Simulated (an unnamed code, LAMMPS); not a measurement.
# Liquid N-methylformamide at 298 K (108 atoms) in motion

Aim: follow liquid N-methylformamide at 298 K (108 atoms) for a short time with forces from DFT, then look at structure and electrons in the last frame.

Method: Kohn-Sham DFT, PBE+D3(BJ), PAW (set soft_2), plane waves, in the unnamed code.

### 1. The starting structure

The cell holds 108 atoms: 24 C, 12 N, 12 O and 60 H. Cell: a = 10.550 Å, b = 10.550 Å, c = 10.550 Å, α = 90.0°, β = 90.0°, γ = 90.0°. 12 N-methylformamide placed at random, at 1 g/cm³; overlaps pushed apart, then 10 ps at 398 K with MMFF94 bonds, angles, torsions, charges and radii (Halgren, J. Comput. Chem. 17, 490 (1996)) in harmonic and 12-6 forms. Snapshot after 20 ps at 298 K and fixed volume.

What the set-up can't give: The network of contacts between molecules at the start is that of the classical potential that made the cell. The density was typed from a rule of thumb and may lie off the real one at this temperature. The Brillouin zone is sampled at Γ only, in a cell whose shortest periodic width is 11 Å.

### 2. The classical run that made the cell

A classical potential makes the cell.

This step: classical MD, MMFF94 bonds, angles, torsions, charges and radii (Halgren, J. Comput. Chem. 17, 490 (1996)) in harmonic and 12-6 forms (LAMMPS 22 Jul 2025 - Update 4).

in.lmp

```
# liquid N-methylformamide
units real
atom_style full
boundary p p p
bond_style harmonic
angle_style harmonic
dihedral_style opls
improper_style harmonic
special_bonds lj 0 0 0.5 coul 0 0 0.75
read_data data.lmp
neigh_modify delay 0 every 1 check yes one 4000
comm_modify cutoff 12.0
timestep 0.5
thermo_style custom step time temp pe press density
thermo_modify norm yes
# push overlapping molecules apart
pair_style soft 2.6
pair_coeff * * 0.0
variable a equal ramp(1,60)
fix ad all adapt 1 pair soft a * * v_a
velocity all create 398 397937 mom yes dist gaussian
fix lim all nve/limit 0.03
fix lan all langevin 398 398 50 397938 zero yes
thermo 1000
run 3000 post no
unfix ad
pair_style lj/cut/coul/long 9.0
pair_modify mix arithmetic tail yes
pair_coeff 1 1 0.0678 3.3680   # C
pair_coeff 2 2 0.0721 3.3270   # N
pair_coeff 3 3 0.0678 3.4070   # C
pair_coeff 4 4 0.0763 2.9870   # O
pair_coeff 5 5 0.0216 2.5400   # H
pair_coeff 6 6 0.0100 1.2000   # H
# [... 18 lines left out ...]
compute msd all msd com yes
thermo 5000
fix md all nvt temp 298 298 100
run 20000 post no
print "== T298: mean square displacement over the hold $(c_msd[4]:%.2f) A^2"
unfix md
uncompute msd
write_dump all custom T298.dump id type xs ys zs modify sort id
```

Run with:

```bash
lmp -in in.lmp -log none -nocite
```

Numbers of over 12 decimals in the logs are rounded to 6 here.

The program printed:

```text
LAMMPS (22 Jul 2025 - Update 4)
Reading data file ...
  orthogonal box = (0 0 0) to (10.55022 10.55022 10.55022)
  108 atoms
  orthogonal box = (0 0 0) to (10.55022 10.55022 10.55022)
  96 bonds
  144 angles
  120 dihedrals
  12 impropers
   Step          Time           Temp          PotEng         Press         Density
         0   0              398            0.012964859    6710.4751      1.0023007
      1000   500            418.18357      0.91001804     10714.501      1.0023007
      2000   1000           406.26658      1.085657       13509.024      1.0023007
      3000   1500           390.43699      1.2442341      20667.622      1.0023007
[... 29 lines left out ...]
   Step          Time           Temp          PotEng         Press         Density
[... 4 lines left out ...]
   Step          Time           Temp          PotEng         Press         Density
[... 2 lines left out ...]
     25000   24000          313.00743     -3.9069221     -1509.5931      1.0023007
     30000   29000          255.54075     -3.8320696      5218.4835      1.0023007
     35000   34000          325.03441     -3.7871095      447.57815      1.0023007
     37000   36000          336.79165     -3.8115874      3531.1202      1.0023007
== T298: mean square displacement over the hold 7.62 A^2
```

The input also reads data.lmp (atoms, bonds and types; not printed here).

### 3. Single point at the start

A single point comes first, to see the forces before anything moves.

input.yaml

```yaml
crystal:
  lattice:
    - [10.55022, 0.0, 0.0]
    - [0.0, 10.55022, 0.0]
    - [0.0, 0.0, 10.55022]
  atoms:
    - { symbol: C, position: [0.97984, 0.11935, 0.25888] }
    - { symbol: "N", position: [0.91349, 0.23658, 0.27601] }
    - { symbol: C, position: [0.96788, 0.35332, 0.26552] }
    - { symbol: O, position: [0.08425, 0.36731, 0.24578] }
    - { symbol: H, position: [0.06628, 0.11834, 0.31283] }
    - { symbol: H, position: [0.00928, 0.1127, 0.15462] }
    - { symbol: H, position: [0.91419, 0.04593, 0.29847] }
    - { symbol: H, position: [0.824, 0.23098, 0.28494] }
    - { symbol: H, position: [0.90483, 0.43793, 0.29676] }
    - { symbol: C, position: [0.71724, 0.93341, 0.02662] }
    - { symbol: "N", position: [0.70372, 0.80478, 0.98831] }
    - { symbol: C, position: [0.68551, 0.7611, 0.86456] }
    - { symbol: O, position: [0.66119, 0.82451, 0.77203] }
    - { symbol: H, position: [0.62049, 0.97732, 0.03387] }
    - { symbol: H, position: [0.77866, 0.97597, 0.95343] }
    - { symbol: H, position: [0.75998, 0.93278, 0.11638] }
    - { symbol: H, position: [0.72189, 0.73601, 0.05324] }
    - { symbol: H, position: [0.68928, 0.65459, 0.85696] }
    - { symbol: C, position: [0.45692, 0.78649, 0.23944] }
    - { symbol: "N", position: [0.43307, 0.79202, 0.1048] }
    - { symbol: C, position: [0.43124, 0.6859, 0.03534] }
    - { symbol: O, position: [0.44675, 0.58057, 0.0738] }
    - { symbol: H, position: [0.51336, 0.70183, 0.26996] }
    - { symbol: H, position: [0.3664, 0.78257, 0.29137] }
    - { symbol: H, position: [0.50576, 0.86944, 0.27698] }
    - { symbol: H, position: [0.38738, 0.87211, 0.06942] }
    - { symbol: H, position: [0.41834, 0.70405, 0.93452] }
    - { symbol: C, position: [0.40545, 0.76359, 0.60431] }
    - { symbol: "N", position: [0.28812, 0.83476, 0.57279] }
    - { symbol: C, position: [0.28814, 0.93409, 0.48703] }
    - { symbol: O, position: [0.38384, 0.98186, 0.44472] }
    - { symbol: H, position: [0.3798, 0.70939, 0.68844] }
    - { symbol: H, position: [0.47424, 0.83525, 0.62645] }
    - { symbol: H, position: [0.42696, 0.70029, 0.52903] }
    - { symbol: H, position: [0.20461, 0.79886, 0.59854] }
    - { symbol: H, position: [0.19046, 0.95727, 0.46752] }
    - { symbol: C, position: [0.83271, 0.40723, 0.01072] }
    - { symbol: "N", position: [0.72988, 0.41671, 0.09727] }
    - { symbol: C, position: [0.70514, 0.52186, 0.16887] }
    - { symbol: O, position: [0.75836, 0.61867, 0.15261] }
    - { symbol: H, position: [0.89696, 0.48501, 0.04581] }
    - { symbol: H, position: [0.7993, 0.42605, 0.91539] }
    - { symbol: H, position: [0.88168, 0.31418, 0.00563] }
    - { symbol: H, position: [0.69172, 0.33594, 0.12721] }
    - { symbol: H, position: [0.63724, 0.49985, 0.24448] }
    - { symbol: C, position: [0.42578, 0.16995, 0.13462] }
    - { symbol: "N", position: [0.46757, 0.1369, 0.25791] }
    - { symbol: C, position: [0.58525, 0.16192, 0.30902] }
    - { symbol: O, position: [0.66266, 0.22837, 0.26001] }
    - { symbol: H, position: [0.42592, 0.27849, 0.13644] }
    - { symbol: H, position: [0.33024, 0.12392, 0.11782] }
    - { symbol: H, position: [0.49197, 0.13279, 0.05831] }
    - { symbol: H, position: [0.40247, 0.09359, 0.31393] }
    - { symbol: H, position: [0.59966, 0.10257, 0.39901] }
    - { symbol: C, position: [0.2575, 0.39772, 0.56711] }
    - { symbol: "N", position: [0.25818, 0.40206, 0.42853] }
    - { symbol: C, position: [0.36238, 0.44835, 0.37139] }
    - { symbol: O, position: [0.46151, 0.4813, 0.41959] }
    - { symbol: H, position: [0.2006, 0.31022, 0.59191] }
    - { symbol: H, position: [0.22312, 0.4901, 0.60528] }
    - { symbol: H, position: [0.35485, 0.38202, 0.59992] }
    - { symbol: H, position: [0.19774, 0.35545, 0.37152] }
    - { symbol: H, position: [0.34497, 0.44234, 0.26704] }
    - { symbol: C, position: [0.11057, 0.57319, 0.89805] }
    - { symbol: "N", position: [0.17592, 0.49068, 0.98621] }
    - { symbol: C, position: [0.28105, 0.43614, 0.94368] }
    - { symbol: O, position: [0.31169, 0.44216, 0.83457] }
    - { symbol: H, position: [0.1726, 0.64633, 0.88022] }
    - { symbol: H, position: [0.02273, 0.60611, 0.93995] }
    - { symbol: H, position: [0.10077, 0.52718, 0.80357] }
    - { symbol: H, position: [0.14302, 0.47883, 0.07504] }
    - { symbol: H, position: [0.3112, 0.35918, 0.01088] }
    - { symbol: C, position: [0.02654, 0.17798, 0.79331] }
    - { symbol: "N", position: [0.9377, 0.10176, 0.73123] }
    - { symbol: C, position: [0.96939, 0.97692, 0.71466] }
    - { symbol: O, position: [0.07929, 0.93714, 0.71439] }
    - { symbol: H, position: [0.98522, 0.27212, 0.78881] }
    - { symbol: H, position: [0.11872, 0.17922, 0.74507] }
    [... 24 atom lines left out ...]
    - { symbol: O, position: [0.66918, 0.19457, 0.81946] }
    - { symbol: H, position: [0.42372, 0.05745, 0.76129] }
    - { symbol: H, position: [0.53826, 0.09506, 0.64367] }
    - { symbol: H, position: [0.38267, 0.15708, 0.623] }
    - { symbol: H, position: [0.39702, 0.31626, 0.7644] }
    - { symbol: H, position: [0.59131, 0.37009, 0.86526] }
kpoints:
  mp_grid: { grid: [1, 1, 1] }
hamiltonian:
  xc: pbe
  dispersion: d3bj
scf:
  occupations: { method: gaussian, width: 0.025 }
output:
  forces: true
```

Run with:

```bash
dft run input.yaml --threads 4 --pin off --max-ram 8192MiB --backend cpu --events-out ev --progress --plain --runs-dir out
```

The program printed:

```text
Engine: dft, aarch64-unknown-linux-gnu
Pseudopotentials: kind: paw
Pseudopotential: C, paw, valence charge 4, recommended cutoff 420 eV (normal), C.paw
Pseudopotential: N, paw, valence charge 5, recommended cutoff 420 eV (normal), N.paw
Pseudopotential: O, paw, valence charge 6, recommended cutoff 420 eV (normal), O.paw
Pseudopotential: H, paw, valence charge 1, recommended cutoff 420 eV (normal), H.paw
[... 5 lines on functional and potentials left out ...]
Crystal: 108 atoms, lattice volume = 1174.315 Å³
Basis set: ecut = 420 eV, 22983 PW (Γ), exchange–correlation on 144×144×144 points (8 copies of the dense FFT grid, shifted against one another)
Bands: 252, of which v1, the nominal top of the filled ones, is band 144 counted from 1 (143 counted from 0)
Symmetry: 1 space group operations
Space group: P1 (ITA 1), of the structure as read, at distance tolerance 1.1e-4 Å
k-points: 1
[... 9 lines on functional and potentials left out ...]
Initial density: superposition of atomic densities (neutral atoms: chi_scale 0, normalization atom), corrected by the library's trained network
Initial wavefunctions: pseudopotential atomic-orbital guess
Functional: x = pbe(κ = 0.804, μ = 0.219515), c = pbe(β = 0.066725)
SCF iter   1: F=—  HF=-18402.132776 eV  |F-HF|=—  |Δ(HF+E_count)|=         —  Δρ=6.77e-3  dr2=4.69e-1  ethr=1.77e-3  ⟨swp⟩=6.0  Hψ=1166  notcnv=0  defer=24
preconditioner: auto → Resta (q_TF=auto, 2.159 Å⁻¹)  ε∞=2.3  [insulator: Δε(μ)=4.313 eV  Ē_g=16.183 eV  σ=0.025 eV  W_gap=1.00  n_scr=202 (ndim 8)  ℏωp=18.3 eV  f_vac=0.256  D(μ)=0.00/eV (n_scr^D=0)  ε∞_Penn≈2.3]
SCF iter   2: F=—  HF=-18402.060265 eV  |F-HF|=—  |Δ(HF+E_count)|=   7.25e-2  Δρ=3.59e-3  dr2=1.12e-1  ethr=1.63e-4  ⟨swp⟩=2.0  Hψ=433  notcnv=0  defer=101
SCF iter   3: F=—  HF=-18402.049899 eV  |F-HF|=—  |Δ(HF+E_count)|=   1.04e-2  Δρ=1.70e-3  dr2=3.44e-2  ethr=3.89e-5  ⟨swp⟩=2.0  Hψ=297  notcnv=0  defer=15
automatic band count: iteration 3 solves 166 bands in place of 252: the levels show a gap, and the empty bands left out lie too high to hold charge; the band table lists the bands solved (type scf.n_extra_bands for more)
SCF iter   4: F=—  HF=-18402.048639 eV  |F-HF|=—  |Δ(HF+E_count)|=   1.26e-3  Δρ=4.43e-4  dr2=2.99e-3  ethr=1.19e-5  ⟨swp⟩=2.0  Hψ=292  notcnv=0  defer=15
SCF iter   5: F=—  HF=-18402.048642 eV  |F-HF|=—  |Δ(HF+E_count)|=   3.08e-6  Δρ=2.31e-4  dr2=7.09e-4  ethr=1.04e-6  ⟨swp⟩=2.0  Hψ=300  notcnv=0  defer=15
SCF iter   6: F=—  HF=-18402.048632 eV  |F-HF|=—  |Δ(HF+E_count)|=   9.92e-6  Δρ=1.16e-4  dr2=1.59e-4  ethr=2.46e-7  ⟨swp⟩=3.0  Hψ=296  notcnv=0  defer=15
SCF iter   7: F=—  HF=-18402.048582 eV  |F-HF|=—  |Δ(HF+E_count)|=   4.99e-5  Δρ=3.78e-5  dr2=1.52e-5  ethr=5.53e-8  ⟨swp⟩=3.0  Hψ=296  notcnv=0  defer=15
SCF iter   8: F=—  HF=-18402.049872 eV  |F-HF|=—  |Δ(HF+E_count)|=   1.29e-3  Δρ=1.42e-5  dr2=2.13e-6  ethr=5.29e-9  ⟨swp⟩=2.0  Hψ=304  notcnv=0  defer=15
SCF iter   9: F=—  HF=-18402.049872 eV  |F-HF|=—  |Δ(HF+E_count)|=   4.52e-7  Δρ=7.15e-6  dr2=5.82e-7  ethr=7.38e-10  ⟨swp⟩=2.0  Hψ=295  notcnv=0  defer=15
SCF iter  10: F=-18402.049872 eV  HF=-18402.049872 eV  |F-HF|=9.05e-9  |Δ(HF+E_count)|=   3.82e-8  Δρ=2.22e-6  dr2=5.94e-8  ethr=3.47e-11  ⟨swp⟩=3.0  Hψ=693  notcnv=0
SCF 1 converged in 10 iterations: F = -18402.049872 eV  dr2 = 5.94e-8
  greatest PAW one-centre occupation: 0.878 electrons in one spin orbital (limit 2), on the O atom at site 21 (counted from 0), in its partial waves of l = 0
SCF converged after 10 iterations
Free energy (F): -18402.049872 eV
Harris-Foulkes:  -18402.049872 eV  (|F-HF|=9.05e-9)
Internal energy: -18402.049872 eV  (E = F + TS)
E sigma→0 (E₀):  -18402.049872 eV
Fermi energy:    1.128645 eV
--- Per-component energies (eV) ---
  E_band       = -2456.253898
  E_kinetic    = 6715.881567
  E_local      = -22087.513130  (includes V_loc(G=0)·N_el)
  E_nonlocal   = 1890.098235
  E_hartree    = 8022.807476
  E_xc         = -3278.524050
  E_vxc        = -4139.731032  (∫ρ·V_xc dr)
  E_paw        = -5857.214373  (= ΣΔE_a)
  E_vpaw       = -880.552128  (= ΣTr[D̂ρ^β])
  E_aug_tail   = -0.050189  (compensation charges beyond the density's cutoff)
  E_ewald      = -3802.466168
  E_disp       = -5.069239  (pairwise vdW)
  E_smearing   = -0.000000  (= −TS)
  E_closure    = 0.000000  (closes the sum)
  Σ components = -18402.049872   (vs F -18402.049872, Δ=0.00e0)
--- Forces (eV/Å), atoms counted from 1 ---
  atom   1  C     -0.33240622    -0.02577445    -1.21631282
  atom   2  N      3.81536945     2.15956090    -0.33517211
  atom   3  C      0.21640496    -0.49841811     1.21702150
  atom   4  O     -0.91449966     0.13138037    -0.52567522
  atom   5  H      0.64607010    -0.04637040     0.40274753
  atom   6  H     -0.52117610    -0.63856916     1.26967276
  atom   7  H      0.69551605     0.16060215    -0.86628341
  atom   8  H     -3.73181714     0.02518019     0.44866942
  atom   9  H      0.62677431    -1.17662272    -0.81129242
  atom  10  C     -1.21488045     0.18333560    -1.89684588
  atom  11  N     -0.08103269    -1.77409025    -2.04127150
  atom  12  C      0.11970090    -0.46044562     2.33410116
  atom  13  O     -0.03115547     1.06972995    -0.99460237
  atom  14  H      0.82621900     0.20049540    -0.20269831
[...]
atom 107  H      1.42204327    -0.69099731     0.07456996
  atom 108  H     -0.28210164    -0.58849680    -0.29433315
  max |Σ_I F_I| component: 1.12e-4 eV/Å
```

Wall time 5.5 s (4 threads of Arm Neoverse V2, shared host); peak memory 1.2 GiB.

Reading the cycles: dr2 is the Hartree energy of the density residual (eV), the measure of convergence; HF is the Harris–Foulkes estimate of the energy, which meets the free energy F at convergence.

Read from the output:

| Item | Value |
| --- | --- |
| free energy | -18402.0499 eV |
| free energy per atom | -170.3894 eV/atom |
| SCF cycles | 10 |
| r.m.s. force component | 1.083 eV/Å |
| longest force | 6.017 eV/Å |
| Fermi energy | 1.129 eV |

The r.m.s. force component of 1.1 eV/Å sets the starting point.

Neighbours are counted within 1.34 Å (H-C), 1.27 Å (H-N), 1.79 Å (C-N), 1.68 Å (C-O).

Length of the force by element and coordination:

| element | coordination | atoms | mean length of the force (eV/Å) | spread | least | most |
| --- | --- | --- | --- | --- | --- | --- |
| C | all | 24 | 2.23 | 1.30 | 0.557 | 6.02 |
| C | 3 | 12 | 2.81 | 1.61 | 0.557 | 6.02 |
| C | 4 | 12 | 1.66 | 0.386 | 1.23 | 2.55 |
| H | all | 60 | 0.981 | 0.641 | 0.125 | 3.76 |
| N | all | 12 | 2.14 | 1.10 | 0.798 | 4.40 |
| O | all | 12 | 1.98 | 1.32 | 0.539 | 5.04 |

(Part 1 of 4 ends here.)

[Logs are printed without paths, hosts, clocks, repeated set-up lines and the standing remarks that a program may print on its own settings, such as how far it seeks lower states.]

[Hosts, paths, dates, database ids (printed as entryN), source tags and the programs' standing remarks are cut or masked in the printed files.]

[The MMFF94 radii named for the starting cell were scaled by 0.96; in molecules described by MMFF94, hydrogen bound to N, O or S took a small fixed 12-6 site in their place.]
